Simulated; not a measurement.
# MgSc2S4 (Fd-3m): Mg_i (4-fold void), q = 0

How does the lattice of MgSc2S4 (Fd-3m) respond to Mg_i (4-fold void) at charge 0, and which states lie at the filling edge? The model is a cell of 56 host atoms with 1 Mg put in.

Calculated with an electronic-structure code; plane-wave PAW DFT, PBEsol; relaxation and single points of a defect supercell.

### 1. The structure

The cell holds 57 atoms: 9 Mg, 16 Sc and 32 S. Its edges and angles: a = 10.581 Å, b = 10.581 Å, c = 10.581 Å, α = 90.0°, β = 90.0°, γ = 90.0°. It derives from MgSc2S4 (space group Fd-3m). Nearest the centre at fractional (0.162, 0.125, 0.088): Mg57 at 0.00 Å, Mg5 at 2.36 Å, Mg1 at 2.36 Å, S25 at 2.36 Å, S49 at 2.36 Å, S53 at 2.79 Å, S46 at 2.79 Å, S37 at 3.16 Å.

Known beforehand: the electronic dielectric constant, 6.61, and the static one, 15.67, from a response run on this crystal (DFPT, PBEsol) at that run's own cell.

The cell's shortest repeat is 10.6 Å.

Spin is on, and the cell's moment is fixed at 2 μB.

### 2. Relaxing the atoms, PBEsol

Random displacements of about 0.05 Å break the site symmetry at the start, so that the relaxation can reach a distorted minimum if there is one. Forces are taken at one point at (¼, ¼, ¼). The moment is locked at 2 μB to get this spin state; other moments, where tried, are runs of their own.

q0_M2.relax/input.yaml reads:

```yaml
crystal:
  lattice:
    - [10.58071308, 0.0, 0.0]
    - [0.0, 10.58071308, 0.0]
    - [0.0, 0.0, 10.58071308]
  atoms:
    - { symbol: Mg, position: [0.0, 0.0, 0.0] }
    - { symbol: Mg, position: [0.0, 0.5, 0.5] }
    - { symbol: Mg, position: [0.5, 0.0, 0.5] }
    - { symbol: Mg, position: [0.5, 0.5, 0.0] }
    - { symbol: Mg, position: [0.25, 0.25, 0.25] }
    - { symbol: Mg, position: [0.25, 0.75, 0.75] }
    - { symbol: Mg, position: [0.75, 0.25, 0.75] }
    - { symbol: Mg, position: [0.75, 0.75, 0.25] }
    - { symbol: Sc, position: [0.125, 0.125, 0.625] }
    - { symbol: Sc, position: [0.125, 0.625, 0.125] }
    - { symbol: Sc, position: [0.625, 0.125, 0.125] }
    - { symbol: Sc, position: [0.625, 0.625, 0.625] }
    - { symbol: Sc, position: [0.375, 0.375, 0.625] }
    - { symbol: Sc, position: [0.375, 0.875, 0.125] }
    - { symbol: Sc, position: [0.875, 0.375, 0.125] }
    - { symbol: Sc, position: [0.875, 0.875, 0.625] }
    - { symbol: Sc, position: [0.375, 0.125, 0.875] }
    - { symbol: Sc, position: [0.375, 0.625, 0.375] }
    - { symbol: Sc, position: [0.875, 0.125, 0.375] }
    - { symbol: Sc, position: [0.875, 0.625, 0.875] }
    - { symbol: Sc, position: [0.125, 0.375, 0.875] }
    - { symbol: Sc, position: [0.125, 0.875, 0.375] }
    - { symbol: Sc, position: [0.625, 0.375, 0.375] }
    - { symbol: Sc, position: [0.625, 0.875, 0.875] }
    - { symbol: S, position: [0.38308278, 0.11691722, 0.11691722] }
    - { symbol: S, position: [0.38308278, 0.61691722, 0.61691722] }
    - { symbol: S, position: [0.88308278, 0.11691722, 0.61691722] }
    - { symbol: S, position: [0.88308278, 0.61691722, 0.11691722] }
    - { symbol: S, position: [0.36691722, 0.36691722, 0.86691722] }
    - { symbol: S, position: [0.36691722, 0.86691722, 0.36691722] }
    - { symbol: S, position: [0.86691722, 0.36691722, 0.36691722] }
    - { symbol: S, position: [0.86691722, 0.86691722, 0.86691722] }
    - { symbol: S, position: [0.36691722, 0.13308278, 0.63308278] }
    - { symbol: S, position: [0.36691722, 0.63308278, 0.13308278] }
    - { symbol: S, position: [0.86691722, 0.13308278, 0.13308278] }
    - { symbol: S, position: [0.86691722, 0.63308278, 0.63308278] }
    - { symbol: S, position: [0.11691722, 0.11691722, 0.38308278] }
    - { symbol: S, position: [0.11691722, 0.61691722, 0.88308278] }
    - { symbol: S, position: [0.61691722, 0.11691722, 0.88308278] }
    - { symbol: S, position: [0.61691722, 0.61691722, 0.38308278] }
    - { symbol: S, position: [0.38308278, 0.38308278, 0.38308278] }
    - { symbol: S, position: [0.38308278, 0.88308278, 0.88308278] }
    - { symbol: S, position: [0.88308278, 0.38308278, 0.88308278] }
    - { symbol: S, position: [0.88308278, 0.88308278, 0.38308278] }
    - { symbol: S, position: [0.13308278, 0.36691722, 0.63308278] }
    - { symbol: S, position: [0.13308278, 0.86691722, 0.13308278] }
    - { symbol: S, position: [0.63308278, 0.36691722, 0.13308278] }
    - { symbol: S, position: [0.63308278, 0.86691722, 0.63308278] }
    - { symbol: S, position: [0.13308278, 0.13308278, 0.86691722] }
    - { symbol: S, position: [0.13308278, 0.63308278, 0.36691722] }
    - { symbol: S, position: [0.63308278, 0.13308278, 0.36691722] }
    - { symbol: S, position: [0.63308278, 0.63308278, 0.86691722] }
    - { symbol: S, position: [0.11691722, 0.38308278, 0.11691722] }
    - { symbol: S, position: [0.11691722, 0.88308278, 0.61691722] }
    - { symbol: S, position: [0.61691722, 0.38308278, 0.61691722] }
    - { symbol: S, position: [0.61691722, 0.88308278, 0.11691722] }
    - { symbol: Mg, position: [0.161988, 0.125, 0.088012] }
  host:
    repeats: [1, 1, 1]
    atoms:
      - { symbol: Mg, position: [0.0, 0.0, 0.0] }
      - { symbol: Mg, position: [0.0, 0.5, 0.5] }
      # ... 54 more atoms of the perfect host
basis:
  ecutwfc: 420
  xc_grid: 2
hamiltonian:
  xc: pbesol
kpoints:
  mp_grid: { grid: [1, 1, 1], shift: [0.25, 0.25, 0.25] }
magnetization:
  spin_polarized: true
  initial_magnetization: 2
  spin_locking: { lock_magnetization: hard }
scf:
  occupations: { method: fixed }
  max_iter: 80
output:
  forces: true
  charged_corrections:
    epsilon: 6.61
    static_epsilon: 15.67
    defect_position: [0.161988, 0.125, 0.088012]
relax:
  f_tol: 0.02
  max_steps: 80
  random_displacement: { amplitude: 0.05, seed: 4864 }
checkpoint:
  write: "../q0_M2.relax.run"
  compress: false
  write_wavefunctions: true
  write_every: 100000
```

Started as:

```sh
dft run input.yaml --threads 4 --pin off --max-ram 14131MiB --backend cpu --events-out ev --progress --plain --runs-dir out
```

Numbers of over 12 decimals in the logs are rounded to 6 here.

What it wrote:

```text
[... repeated set-up lines and file paths are left out, and long positions are rounded to six places ...]
Engine: dft, x86_64-unknown-linux-gnu
Pseudopotentials: kind: paw
Pseudopotential: Mg, paw, valence charge 10, recommended cutoff 420 eV (normal), Mg.paw
Pseudopotential: Sc, paw, valence charge 11, recommended cutoff 420 eV (normal), Sc.paw
Pseudopotential: S, paw, valence charge 6, recommended cutoff 420 eV (normal), S.paw
Functional definition: PBEsol
  exchange = pbesol_x
  correlation = pbesol_c
Crystal: 57 atoms, lattice volume = 1184.527 Å³
Basis set: ecut = 420 eV, 23031 PW (Γ), exchange–correlation on 144×144×144 points (8 copies of the dense FFT grid, shifted against one another)
Bands: 287, of which v1, the nominal top of the filled ones, is band 229 counted from 1 (228 counted from 0)
Symmetry: 1 space group operations
k-points: 1
Non-local potential: Mg, projectors of the file, l = 0: 3, l = 1: 2, l = 2: 1
Non-local potential: Sc, projectors of the file, l = 0: 3, l = 1: 2, l = 2: 3, l = 3: 1
Non-local potential: S, projectors of the file, l = 0: 2, l = 1: 2, l = 2: 2
PAW form: soft (Blöchl's): semilocal exchange-correlation on the pseudo side does not see the compensation charge
PAW frozen core: Mg, regenerated for the run's functional, and the local potential with it (the file was generated under x = pbe(κ = 0.804, μ = 0.219515), c = pbe(β = 0.066725))
PAW frozen core: Sc, regenerated for the run's functional, and the local potential with it (the file was generated under x = pbe(κ = 0.804, μ = 0.219515), c = pbe(β = 0.066725))
PAW frozen core: S, regenerated for the run's functional, and the local potential with it (the file was generated under x = pbe(κ = 0.804, μ = 0.219515), c = pbe(β = 0.066725))
PAW one-centre angular grid: Mg, 110 points (default); XC on 64 Gauss nodes
PAW one-centre angular grid: Sc, 590 points (default); XC on 64 Gauss nodes
PAW one-centre angular grid: S, 110 points (default); XC on 64 Gauss nodes
Initial density: superposition of atomic densities (chi_scale 0.1, normalization cell, long waves kept (reshape's long-wave potential 0.18 eV rms))
Starting moments: Σ|m| = 2 μB on 57 of 57 sites
Initial wavefunctions: pseudopotential atomic-orbital guess
Functional: x = pbesol(κ = 0.804, μ = 0.123457), c = pbesol(β = 0.046)
SCF iter   1: F=—  HF=-79413.617954 eV  |F-HF|=—  |Δ(HF+E_count)|=         —  Δρ=1.95e-2 (↑1.95e-2 ↓1.95e-2)  dr2=4.04e1  dr2_m=8.43e-2  M=2.000 μB ∫|m|=2.005 μB  β_m=0.30  ethr=3.10e-3  ⟨swp⟩=4.0  Hψ=1798  notcnv=0  defer=106
preconditioner: auto → Resta (q_TF=auto, 2.329 Å⁻¹)  ε∞=6.9  [insulator: Δε(μ)=0.046 eV  Ē_g=7.152 eV  n_scr=250 (ndim 8)  ℏωp=17.3 eV  f_vac=0.000  ε∞_Penn≈6.9]
spin=Collinear: Resta preconditioning applied to the charge; magnetization (m = ρ↑ − ρ↓) channel mixes plain (no charge-response kernel on spin).
SCF iter   2: F=—  HF=-79408.581119 eV  |F-HF|=—  |Δ(HF+E_count)|=    5.04e0  Δρ=1.29e-2 (↑1.22e-2 ↓1.29e-2)  dr2=1.55e1  dr2_m=3.01e-2  M=2.000 μB ∫|m|=2.005 μB  β_m=0.51  ethr=3.10e-3  ⟨swp⟩=3.0  Hψ=630  notcnv=0  defer=109
SCF iter   3: F=—  HF=-79405.802222 eV  |F-HF|=—  |Δ(HF+E_count)|=    2.78e0  Δρ=5.21e-3 (↑5.21e-3 ↓4.44e-3)  dr2=2.04e0  dr2_m=1.67e-2  M=2.000 μB ∫|m|=2.068 μB  β_m=0.57  ethr=3.10e-3  ⟨swp⟩=3.0  Hψ=677  notcnv=0  defer=109
SCF iter   4: F=—  HF=-79405.628755 eV  |F-HF|=—  |Δ(HF+E_count)|=   1.73e-1  Δρ=2.39e-3 (↑2.39e-3 ↓1.86e-3)  dr2=3.67e-1  dr2_m=3.78e-3  M=2.000 μB ∫|m|=2.107 μB  β_m=0.59  ethr=4.46e-4  ⟨swp⟩=4.0  Hψ=968  notcnv=0  defer=112
SCF iter   5: F=—  HF=-79405.622120 eV  |F-HF|=—  |Δ(HF+E_count)|=   6.64e-3  Δρ=9.20e-4 (↑9.20e-4 ↓9.05e-4)  dr2=5.85e-2  dr2_m=1.05e-4  M=2.000 μB ∫|m|=2.126 μB  β_m=0.74  ethr=8.01e-5  ⟨swp⟩=3.0  Hψ=975  notcnv=0  defer=111
SCF iter   6: F=—  HF=-79405.647554 eV  |F-HF|=—  |Δ(HF+E_count)|=   2.54e-2  Δρ=3.61e-4 (↑3.61e-4 ↓3.08e-4)  dr2=8.32e-3  dr2_m=6.05e-5  M=2.000 μB ∫|m|=2.139 μB  β_m=0.83  ethr=1.28e-5  ⟨swp⟩=3.5  Hψ=670  notcnv=0  defer=112
SCF iter   7: F=—  HF=-79405.653775 eV  |F-HF|=—  |Δ(HF+E_count)|=   6.22e-3  Δρ=2.58e-4 (↑2.58e-4 ↓1.62e-4)  dr2=4.21e-3  dr2_m=6.24e-5  M=2.000 μB ∫|m|=2.138 μB  β_m=0.79  ethr=1.82e-6  ⟨swp⟩=2.0  Hψ=1017  notcnv=0  defer=112
SCF iter   8: F=—  HF=-79405.654887 eV  |F-HF|=—  |Δ(HF+E_count)|=   1.11e-3  Δρ=7.69e-5 (↑7.69e-5 ↓5.29e-5)  dr2=3.47e-4  dr2_m=5.56e-6  M=2.000 μB ∫|m|=2.137 μB  β_m=0.79  ethr=9.20e-7  ⟨swp⟩=3.0  Hψ=907  notcnv=0  defer=112
SCF iter   9: F=—  HF=-79405.655010 eV  |F-HF|=—  |Δ(HF+E_count)|=   1.23e-4  Δρ=3.68e-5 (↑3.68e-5 ↓2.58e-5)  dr2=7.79e-5  dr2_m=1.17e-6  M=2.000 μB ∫|m|=2.136 μB  β_m=0.79  ethr=7.57e-8  ⟨swp⟩=2.5  Hψ=904  notcnv=0  defer=112
SCF iter  10: F=-79405.655043 eV  HF=-79405.655038 eV  |F-HF|=4.32e-6  |Δ(HF+E_count)|=   2.85e-5  Δρ=1.08e-5 (↑1.08e-5 ↓1.01e-5)  dr2=6.81e-6  dr2_m=4.12e-8  M=2.000 μB ∫|m|=2.136 μB  ethr=2.18e-9  ⟨swp⟩=3.0  Hψ=2027  notcnv=0
SCF 1 converged in 10 iterations: F = -79405.655043 eV  dr2 = 6.81e-6
  greatest PAW one-centre occupation: 1.000 electrons in one spin orbital (limit 2), on the Mg atom at site 56 (counted from 0), in its partial waves of l = 0
relax step   1: F+E_penalty+E_count = -79405.65504281 eV  Δ(F+E_penalty+E_count) = +0.000e0 eV  max|allowed force component| = 3.510e0 eV/Å  Δτ_max = 0.0000 Å  (10 SCF iters, dr2 threshold 1.00e-5 eV, accepted)
[... the SCF cycles and remarks between the steps are left out from here to the last step ...]
relax step   2: F+E_penalty+E_count = -79407.64109335 eV  Δ(F+E_penalty+E_count) = -1.986e0 eV  max|allowed force component| = 1.655e0 eV/Å  Δτ_max = 0.1940 Å  (7 SCF iters, dr2 threshold 1.00e-4 eV, accepted)
relax step   3: F+E_penalty+E_count = -79408.24373305 eV  Δ(F+E_penalty+E_count) = -6.026e-1 eV  max|allowed force component| = 4.771e-1 eV/Å  Δτ_max = 0.1947 Å  (7 SCF iters, dr2 threshold 1.00e-4 eV, accepted)
relax step   4: F+E_penalty+E_count = -79408.40003888 eV  Δ(F+E_penalty+E_count) = -1.563e-1 eV  max|allowed force component| = 1.957e-1 eV/Å  Δτ_max = 0.2000 Å  (9 SCF iters, dr2 threshold 1.89e-5 eV, accepted)
relax step   5: F+E_penalty+E_count = -79408.41990684 eV  Δ(F+E_penalty+E_count) = -1.987e-2 eV  max|allowed force component| = 6.477e-2 eV/Å  Δτ_max = 0.1253 Å  (8 SCF iters, dr2 threshold 3.18e-6 eV, accepted)
relax step   6: F+E_penalty+E_count = -79408.42110050 eV  Δ(F+E_penalty+E_count) = -1.194e-3 eV  max|allowed force component| = 3.251e-2 eV/Å  Δτ_max = 0.0195 Å  (11 SCF iters, dr2 threshold 4.59e-7 eV, accepted)
relax step   7: F+E_penalty+E_count = -79408.42176244 eV  Δ(F+E_penalty+E_count) = -6.619e-4 eV  max|allowed force component| = 4.270e-2 eV/Å  Δτ_max = 0.0169 Å  (9 SCF iters, accepted)
relax step   8: F+E_penalty+E_count = -79408.42293078 eV  Δ(F+E_penalty+E_count) = -1.168e-3 eV  max|allowed force component| = 5.978e-3 eV/Å  Δτ_max = 0.0091 Å  (6 SCF iters, dr2 threshold 4.59e-7 eV, accepted)
relax step   9: F+E_penalty+E_count = -79408.42293081 eV  Δ(F+E_penalty+E_count) = -2.631e-8 eV  max|allowed force component| = 5.982e-3 eV/Å  Δτ_max = 0.0000 Å  (3 SCF iters, accepted)
relax step  10: F+E_penalty+E_count = -79408.42313880 eV  Δ(F+E_penalty+E_count) = -2.080e-4 eV  max|allowed force component| = 5.874e-3 eV/Å  Δτ_max = 0.0028 Å  (9 SCF iters, accepted)
relax step  11: F+E_penalty+E_count = -79408.42078861 eV  Δ(F+E_penalty+E_count) = +2.350e-3 eV  max|allowed force component| = 2.932e-2 eV/Å  Δτ_max = 0.0162 Å  (10 SCF iters, rejected (line search))
relax step  12: F+E_penalty+E_count = -79408.42333983 eV  Δ(F+E_penalty+E_count) = -2.010e-4 eV  max|allowed force component| = 5.117e-3 eV/Å  Δτ_max = 0.0028 Å  (11 SCF iters, accepted)
relax step  13: F+E_penalty+E_count = -79408.42236021 eV  Δ(F+E_penalty+E_count) = +9.796e-4 eV  max|allowed force component| = 2.372e-2 eV/Å  Δτ_max = 0.0115 Å  (10 SCF iters, rejected (line search))
relax step  14: F+E_penalty+E_count = -79408.42348267 eV  Δ(F+E_penalty+E_count) = -1.428e-4 eV  max|allowed force component| = 3.626e-3 eV/Å  Δτ_max = 0.0022 Å  (10 SCF iters, accepted)
SCF iter   1: F=—  HF=-79408.422374 eV  |F-HF|=—  |Δ(HF+E_count)|=         —  Δρ=1.64e-4 (↑1.64e-4 ↓7.98e-5)  dr2=5.16e-4  dr2_m=6.05e-5  M=2.000 μB ∫|m|=2.142 μB  β_m=0.30  ethr=6.35e-7  ⟨swp⟩=5.0  Hψ=1056  notcnv=0  defer=112
SCF iter   2: F=—  HF=-79408.422389 eV  |F-HF|=—  |Δ(HF+E_count)|=   1.48e-5  Δρ=1.31e-4 (↑1.31e-4 ↓5.97e-5)  dr2=2.47e-4  dr2_m=4.09e-5  M=2.000 μB ∫|m|=2.142 μB  β_m=0.65  ethr=1.13e-7  ⟨swp⟩=1.0  Hψ=614  notcnv=0  defer=111
SCF iter   3: F=—  HF=-79408.422514 eV  |F-HF|=—  |Δ(HF+E_count)|=   1.24e-4  Δρ=8.67e-5 (↑8.67e-5 ↓1.59e-5)  dr2=1.65e-4  dr2_m=1.86e-5  M=2.000 μB ∫|m|=2.142 μB  β_m=0.69  ethr=5.40e-8  ⟨swp⟩=2.0  Hψ=860  notcnv=0  defer=106
SCF iter   4: F=—  HF=-79408.422554 eV  |F-HF|=—  |Δ(HF+E_count)|=   4.07e-5  Δρ=3.77e-5 (↑3.77e-5 ↓1.10e-5)  dr2=2.15e-5  dr2_m=3.51e-6  M=2.000 μB ∫|m|=2.142 μB  β_m=0.84  ethr=3.61e-8  ⟨swp⟩=2.0  Hψ=908  notcnv=0  defer=106
SCF iter   5: F=—  HF=-79408.423488 eV  |F-HF|=—  |Δ(HF+E_count)|=   9.34e-4  Δρ=1.36e-5 (↑1.36e-5 ↓7.61e-6)  dr2=9.47e-6  dr2_m=2.14e-7  M=2.000 μB ∫|m|=2.142 μB  β_m=0.83  ethr=4.69e-9  ⟨swp⟩=2.5  Hψ=909  notcnv=0  defer=106
SCF iter   6: F=—  HF=-79408.423488 eV  |F-HF|=—  |Δ(HF+E_count)|=   7.35e-7  Δρ=4.73e-6 (↑4.73e-6 ↓3.13e-6)  dr2=1.15e-6  dr2_m=2.73e-8  M=2.000 μB ∫|m|=2.142 μB  β_m=0.81  ethr=2.07e-9  ⟨swp⟩=2.0  Hψ=899  notcnv=0  defer=106
SCF iter   7: F=—  HF=-79408.423488 eV  |F-HF|=—  |Δ(HF+E_count)|=   9.24e-9  Δρ=2.11e-6 (↑2.11e-6 ↓1.08e-6)  dr2=1.92e-7  dr2_m=8.74e-9  M=2.000 μB ∫|m|=2.142 μB  β_m=0.81  ethr=2.51e-10  ⟨swp⟩=2.0  Hψ=892  notcnv=0  defer=106
iter 8 did not close the SCF: its close was put off for a magnetic moment that had not settled (scf_convergence_deferred on its scf_iter line)
SCF iter   8: F=-79408.423488 eV  HF=-79408.423488 eV  |F-HF|=3.55e-8  |Δ(HF+E_count)|=   2.46e-8  Δρ=1.00e-6 (↑1.00e-6 ↓5.45e-7)  dr2=5.40e-8  dr2_m=1.66e-9  M=2.000 μB ∫|m|=2.142 μB  β_m=0.78  ethr=2.18e-11  ⟨swp⟩=3.5  Hψ=1429  notcnv=0
SCF iter   9: F=-79408.423488 eV  HF=-79408.423488 eV  |F-HF|=8.73e-11  |Δ(HF+E_count)|=   2.34e-9  Δρ=3.68e-7 (↑3.68e-7 ↓2.04e-7)  dr2=3.96e-9  dr2_m=3.16e-10  M=2.000 μB ∫|m|=2.142 μB  ethr=1.18e-11  ⟨swp⟩=1.0  Hψ=1234  notcnv=0
SCF 15 converged in 9 iterations: F = -79408.423488 eV  dr2 = 3.96e-9
relax step  15: F+E_penalty+E_count = -79408.42348773 eV  Δ(F+E_penalty+E_count) = -5.056e-6 eV  max|allowed force component| = 5.850e-3 eV/Å  Δτ_max = 0.0044 Å  (9 SCF iters, accepted)
NSCF: frozen V_eff on 1 k-points
the band table was solved once a step of the walk had ended and its energy, with any forces and stress, was formed, with the checks that follow a solve (2391 applications of the Hamiltonian). They found nothing against the state; [...]
SCF converged after 9 iterations
Stability checked in part: among states of this total moment the steps that led to this state did not find it unstable. No probe was made; neither looks for a lower state of another moment (fixed_total_moment; see scf.lower_state_search)
Magnetization: 2.0000 μB (230.0000 up, 228.0000 down)
Absolute magnetization: 2.1441 μB (∫|ρ↑−ρ↓|, with the PAW one-centre terms)
Spin contamination: 0.0016 ħ² per cell (⟨S²⟩ above its minimum at these occupations)
Per-site moments (μB) at R_I (Å): [(0.00630244, 0.936153), (0.00614864, 0.997934), (0.00615221, 0.997902), [... 54 left out ...]
Free energy (F): -79408.423488 eV
Harris-Foulkes:  -79408.423488 eV  (|F-HF|=8.73e-11)
Internal energy: -79408.423488 eV  (E = F + TS)
E sigma→0 (E₀):  -79408.423488 eV
Fermi energy:    7.996312 (↑ 8.045909, ↓ 5.960716) eV
--- Per-component energies (eV) ---
  E_band       = -6071.453557
  E_kinetic    = 8326.986430
  E_local      = -34889.802440  (includes V_loc(G=0)·N_el)
  E_nonlocal   = 3076.445253
  E_hartree    = 12445.305196
  E_xc         = -5029.864978
  E_vxc        = -5243.259050  (∫ρ·V_xc dr)
  E_paw        = -36124.136090  (= ΣΔE_a)
  E_vpaw       = -2232.435120  (= ΣTr[D̂ρ^β])
  E_aug_tail   = 0.000186  (compensation charges beyond the density's cutoff)
  E_ewald      = -27217.933583
  E_core_change = 4.576539  (= ΣΔE_core)
  E_smearing   = -0.000000  (= −TS)
  E_closure    = -0.000000  (closes the sum)
  Σ components = -79408.423488   (vs F -79408.423488, Δ=0.00e0)
--- Forces (eV/Å), atoms counted from 1 ---
  atom   1  Mg     0.00048658     0.00134579    -0.00185779
  atom   2  Mg    -0.00007395     0.00028644    -0.00011537
  [... 2 atoms left out ...]
  atom   5  Mg     0.00119208    -0.00048521    -0.00064338
  [... 11 atoms left out ...]
  atom  17  Sc     0.00074655    -0.00019691    -0.00093998
  [... 7 atoms left out ...]
  atom  25  S      0.00291700    -0.00453210     0.00512999
  [... 9 atoms left out ...]
  atom  35  S      0.00118993    -0.00584971     0.00293781
  [... 1 atom left out ...]
  atom  37  S     -0.00295444     0.00562170    -0.00270698
  [... 8 atoms left out ...]
  atom  46  S      0.00456207     0.00092410    -0.00142102
  [... 2 atoms left out ...]
  atom  49  S     -0.00423829     0.00378493    -0.00218744
  [... 3 atoms left out ...]
  atom  53  S      0.00070581    -0.00023304    -0.00366810
  [... 3 atoms left out ...]
  atom  57  Mg     0.00112485     0.00000565    -0.00123970
  max |Σ_I F_I| component: 1.11e-6 eV/Å
--- Band table (eV) ---
  k-point 0 ↑: bands = ["-68.8960", "-68.4441", "-68.4440", "-68.1676", [... 279 left out ...] "10.3092", "10.3137", "10.3262", "10.3316"]
  k-point 0 ↓: bands = ["-68.8912", "-68.4403", "-68.4402", "-68.1646", [... 279 left out ...] "10.3564", "10.3593", "10.3674", "10.3756"]
--- Relaxed structure (15 steps of the walk, 13 accepted, 0 SCFs on fresh bases) ---
  F+E_penalty+E_count = -79408.42348773 eV   max|allowed force component| = 5.850e-3 eV/Å
  atoms:
    - { symbol: Mg, position: [-0.022808, -0.023965, -0.024029] }
    - { symbol: Mg, position: [0.004648, 0.500433, 0.499920] }
    [... 2 atoms left out ...]
    - { symbol: Mg, position: [0.274603, 0.273427, 0.273309] }
    [... 11 atoms left out ...]
    - { symbol: Sc, position: [0.376315, 0.124762, 0.874199] }
    [... 7 atoms left out ...]
    - { symbol: S, position: [0.373677, 0.123361, 0.120684] }
    [... 9 atoms left out ...]
    - { symbol: S, position: [0.878105, 0.128698, 0.125954] }
    [... 1 atom left out ...]
    - { symbol: S, position: [0.124592, 0.120820, 0.372460] }
    [... 8 atoms left out ...]
    - { symbol: S, position: [0.127270, 0.876861, 0.128444] }
    [... 2 atoms left out ...]
    - { symbol: S, position: [0.129782, 0.126135, 0.876806] }
    [... 3 atoms left out ...]
    - { symbol: S, position: [0.122110, 0.372630, 0.123224] }
    [... 3 atoms left out ...]
    - { symbol: Mg, position: [0.125889, 0.124759, 0.124622] }
```

Wall time 6.4 min (4 threads of Intel Xeon Platinum 8375C at 2.90GHz (Ice Lake), shared host); peak memory 3.6 GiB; 24 min of CPU time.

The steps of the relaxation:

```csv
step,energy less that of the first step (eV),largest force component (eV/Å)
1,0.0000,3.5104
2,-1.9860,1.6546
3,-2.5887,0.4771
4,-2.7450,0.1957
5,-2.7649,0.0648
6,-2.7661,0.0325
7,-2.7667,0.0427
8,-2.7679,0.0060
9,-2.7679,0.0060
10,-2.7681,0.0059
11,-2.7657,0.0293
12,-2.7683,0.0051
13,-2.7673,0.0237
14,-2.7684,0.0036
15,-2.7684,0.0059
```

Relaxation steps 11, 13 were tried and not accepted.

The atoms that moved most (Å, from the sites as typed, ahead of the random displacement, the mean shift of all atoms taken out):

```csv
atom,dx,dy,dz,length
Mg57,-0.385,0.000,0.385,0.544
Mg5,0.257,0.251,0.244,0.434
Mg1,-0.244,-0.251,-0.257,0.434
S32,-0.145,-0.153,-0.160,0.265
S41,0.159,0.154,0.146,0.265
S35,0.115,-0.044,-0.078,0.146
S37,0.078,0.044,-0.115,0.146
S53,0.052,-0.108,0.064,0.136
```

The largest force component ends at 0.0058 eV/Å, within the tolerance of 0.02 eV/Å. The energy fell by 2.77 eV, counted from the randomly displaced start.

Neighbours of Mg57 at the end:

```csv
atom,distance (Å)
S35,2.622
S25,2.622
S49,2.622
S37,2.623
S53,2.623
S46,2.623
Mg5,2.725
Mg1,2.725
```

(Continued in part 2 of 2.)

[Logs are printed without paths, hosts, clocks, repeated set-up lines and the standing remarks that a program may print on its own settings, such as how far it seeks lower states.]

[Hosts, paths, dates, database ids (printed as entryN), source tags and the programs' standing remarks are cut or masked in the printed files.]

[A defect's name tells the site on which it was built; relaxed atoms can leave that site.]

[For some hosts the program warned that the k-mesh of the response run may be too coarse for force constants and the static dielectric constant; such warnings are not shown here.]
